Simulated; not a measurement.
# P (Cmce, 4 atoms in the cell) under biaxial strain in the (001) plane, that of a and b, part 3 of 3

Aim: how do the optical modes of P (Cmce, 4 atoms in the cell) shift and split under this strain?

DFT PBE+D3(BJ), scalar-relativistic, plane waves, PAW; PAW set soft_1.

So far, highest optical mode at the zone centre (no LO-TO term) (cm⁻¹): step 5 (zone-centre response at rest) 462; step 7 (strain 4 %) 435.

### 9. Modes of this member: biaxial strain of -4 % in the (001) plane, that of a and b

The zone-centre modes follow for biaxial strain of -4 % in the (001) plane, that of a and b.

The input, input.yaml:

```yaml
crystal:
  lattice:
    - [1.5947317832, -4.8943583054, 0.0]
    - [1.5947317832, 4.8943583054, 0.0]
    - [0.0, 0.0, 4.3280349588]
  atoms:
    - { symbol: P, position: [0.8903264729, 0.1096735271, 0.0753303228] }
    - { symbol: P, position: [0.6096735271, 0.3903264729, 0.5753303228] }
    - { symbol: P, position: [0.1096735271, 0.8903264729, 0.9246696772] }
    - { symbol: P, position: [0.3903264729, 0.6096735271, 0.4246696772] }
kpoints:
  mp_grid: { grid: [16, 16, 12] }
hamiltonian:
  xc: pbe
  dispersion: d3bj
  pseudopotentials: { kind: paw, paw: { folder: soft_1 } }
scf:
  occupations: { method: methfessel_paxton, width: 0.2 }
output:
  eigenvalues: true
phonons:
  method: dfpt
```

Launch:

```console
> dft run input.yaml --threads 8 --pin off --max-ram 16384MiB --backend cpu --events-out ev --progress --plain --runs-dir out
```

Numbers of over 12 decimals in the logs are rounded to 6 here.

Log:

```text
[...]
Crystal: 4 atoms, lattice volume = 67.562 Å³
Basis set: ecut = 420 eV, 1335 PW (Γ), exchange–correlation on 72×72×60 points (8 copies of the dense FFT grid, shifted against one another)
Bands: 14, of which v1, the nominal top of the filled ones, is band 10 counted from 1 (9 counted from 0)
Symmetry: 8 space group operations
k-points: 826 of 3072 (irreducible under 2 space group operations, time reversal used)
[...]
k-point 2: bands = [... 6 lower, 5.7358, 6.2305, 6.8236, 7.3178, 10.4554, 11.2439, 11.2622, 12.2602, ... 4 higher]
  k-point 825: bands = [... 6 lower, 6.7927, 6.7927, 7.8122, 7.8122, 10.7616, 10.7616, 11.9431, 11.9431, ... 4 higher]
[...]
ASR residual: 2.104e-5 → 0.000e0 eV/Å²; symmetrization residual: 6.974e-7 eV/Å²
[...]
ASR residual per site (eV/Å²): 2.10e-5 2.10e-5 2.10e-5 2.10e-5
[...]
[key lines of the parts left out:]
SCF converged after 10 iterations
Free energy (F): -3024.065570 eV
Fermi energy:    9.079545 eV
```

Elapsed: 46 s, on 8 threads of Arm Neoverse V1, shared host; peak memory 2.6 GiB; 5.6 min of CPU time.

This step gave:

- sum-rule residual before enforcement: 2.10e-5 eV/Å²
- highest optical mode at the zone centre (no LO-TO term): 483.8 cm⁻¹
- lowest optical zone-centre mode: 140.4 cm⁻¹

Patterns of degenerate modes are one choice out of their space. Modes at Γ:

| mode | frequency (cm⁻¹) | symmetry |
| --- | --- | --- |
| 1 | 0.0 | acoustic |
| 2 | 0.0 | acoustic |
| 3 | 0.0 | acoustic |
| 4 | 140.4 | B1u |
| 5 | 171.1 | B1g |
| 6 | 221.9 | B3g |
| 7 | 369.1 | Ag |
| 8 | 413.4 | B3g |
| 9 | 436.1 | Au |
| 10 | 447.9 | B2g |
| 11 | 467.4 | Ag |
| 12 | 483.8 | B2u |

Displacements in mode 4 (140.4 cm⁻¹), the largest set to 1:
```
P1   0.00 -1.00  0.00
P2   0.00  1.00  0.00
P3   0.00 -1.00  0.00
P4   0.00  1.00  0.00
```

Displacements in mode 6 (221.9 cm⁻¹), the largest set to 1:
```
P1   0.00  0.06  1.00
P2   0.00  0.06 -1.00
P3   0.00 -0.06 -1.00
P4   0.00 -0.06  1.00
```

The lowest optical mode is real, 140 cm⁻¹, and the highest lies at 483.8 cm⁻¹.

For the highest optical mode at the zone centre (no LO-TO term), step 5 gave 462 cm⁻¹; this run, with strain -4 %, gives 484 cm⁻¹ (+5 %).

### 10. All members side by side

The members are set side by side, also those not shown above.

Stress is positive in compression; energies are extrapolated to zero smearing, and E0 is that at rest; imaginary frequencies occur in the series; the edges not held and the atoms are relaxed in each cell; all runs use 16×16×12 k points and Methfessel-Paxton smearing of 0.2 eV. State of the crystal along the series:

| strain (%) | in-plane stress (GPa) | free strain along c (%) | E - E0 (meV/atom) |
| --- | --- | --- | --- |
| -4 | 5.472 | 3.873 | 22.96 |
| -3 | 3.967 | 2.911 | 12.59 |
| -2 | 2.544 | 1.945 | 5.418 |
| -1 | 1.215 | 0.9809 | 1.303 |
| 0 | 8.35e-4 | 0 | 0 |
| 1 | -1.099 | -1.004 | 1.226 |
| 2 | -2.092 | -2.051 | 4.754 |
| 3 | -2.983 | -3.162 | 10.36 |
| 4 | -3.789 | -4.249 | 17.82 |

Optical modes are counted from below at rest and tracked from member to member by their patterns, and modes that stay within 0.3 cm⁻¹ of each other stand once; labels, where given, are those at rest; imaginary frequencies occur in the series; the edges not held and the atoms are relaxed in each cell; all runs use 16×16×12 k points and Methfessel-Paxton smearing of 0.2 eV. Optical modes along the series:

| strain (%) | optical mode 1 B1u (cm⁻¹) | optical mode 2 B1g (cm⁻¹) | optical mode 3 B3g (cm⁻¹) | optical mode 4 Ag (cm⁻¹) | optical mode 5 B3g (cm⁻¹) | optical mode 6 Au (cm⁻¹) | optical mode 7 B2g (cm⁻¹) | optical mode 8 Ag (cm⁻¹) | optical mode 9 B2u (cm⁻¹) |
| --- | --- | --- | --- | --- | --- | --- | --- | --- | --- |
| -4 | 140.4 | 171.1 | 221.9 | 369.1 | 413.4 | 436.1 | 447.9 | 467.4 | 483.8 |
| -3 | 129.4 | 174.4 | 221.8 | 368.7 | 411 | 432.3 | 443.1 | 463.9 | 479.6 |
| -2 | 116.7 | 177.2 | 220.8 | 367.8 | 408.3 | 427.6 | 437.2 | 459.7 | 474.4 |
| -1 | 103 | 179.4 | 219.2 | 366.5 | 405.4 | 422 | 430 | 454.2 | 468.4 |
| 0 | 89.12 | 181 | 217.1 | 365 | 402.4 | 415.7 | 421.5 | 447.7 | 462 |
| 1 | 75.08 | 182.2 | 214.7 | 363.7 | 399.4 | 408.5 | 412 | 441.1 | 455.4 |
| 2 | 58.41 | 182.9 | 212.1 | 361.9 | 396.5 | 400.4 | 401.4 | 434.6 | 448.6 |
| 3 | 35.39 | 183 | 209.2 | 360.6 | 393.4 | 391.2 | 389.4 | 427.3 | 441.7 |
| 4 | -26.07 | 182.8 | 206.3 | 360.2 | 390.8 | 381.1 | 376.2 | 418.9 | 434.7 |

Value and slope at zero strain of a cubic (a lower polynomial where under five rows exist) through the rows within 2 % of rest. Slopes at rest:

| mode | frequency (cm⁻¹) | shift per percent of strain (cm⁻¹) | shift per GPa of compressive stress (cm⁻¹) |
| --- | --- | --- | --- |
| optical mode 2 B1g | 181 | 1.4 | -1.21 |
| optical mode 3 B3g | 217.1 | -2.28 | 1.97 |
| optical mode 4 Ag | 365.1 | -1.32 | 1.14 |
| optical mode 5 B3g | 402.4 | -3.02 | 2.61 |
| optical mode 6 Au | 415.7 | -6.72 | 5.81 |
| optical mode 7 B2g | 421.5 | -8.98 | 7.77 |
| optical mode 8 Ag | 447.7 | -6.64 | 5.74 |
| optical mode 9 B2u | 462 | -6.48 | 5.61 |

### 11. What came out

```json
{
  "members": "9",
  "highest optical mode at the zone centre (no LO-TO term), at rest": "462.0 cm⁻¹",
  "biaxial modulus in the (001) plane, that of a and b": "116 GPa",
  "optical mode 6 Au, shift per percent": "-6.72 cm⁻¹",
  "optical mode 7 B2g, shift per percent": "-8.98 cm⁻¹",
  "optical mode 8 Ag, shift per percent": "-6.64 cm⁻¹",
  "optical mode 9 B2u, shift per percent": "-6.48 cm⁻¹"
}
```

**Reading.** The stress changes by 1.16 GPa for each percent, a biaxial modulus of 116 GPa in the (001) plane, that of a and b. For each percent the free edge responds with -0.99 %. Within 2 % of rest optical mode 2 B1g bends away from a straight line, so a single slope holds only near rest. The fastest shift in the table of slopes is -9.0 cm⁻¹ for each percent (optical mode 7 B2g), or 7.8 cm⁻¹ for each GPa of compressive stress. For small strain, the measured shift of a line that Raman or infrared light can see, divided by its slope, estimates the stress, if the state of stress is of this kind. A mode is imaginary at strain (%) 4, where this structure is not a minimum. These are harmonic frequencies at zero temperature: anharmonic shifts, linewidths and thermal expansion are left out. With no gap, or one that is small against the smearing, the frequencies hang on the k mesh and the smearing, most of all near Kohn anomalies. In the phonons the program holds the C6 weights of the dispersion term fixed, leaving out their change with coordination. Only the zone centre was solved, so an instability at another wavevector cannot show here.

[Logs are printed without paths, hosts, clocks, repeated set-up lines and the standing remarks that a program may print on its own settings, such as how far it seeks lower states.]

[Hosts, paths, dates, database ids (printed as entryN), source tags and the programs' standing remarks are cut or masked in the printed files.]
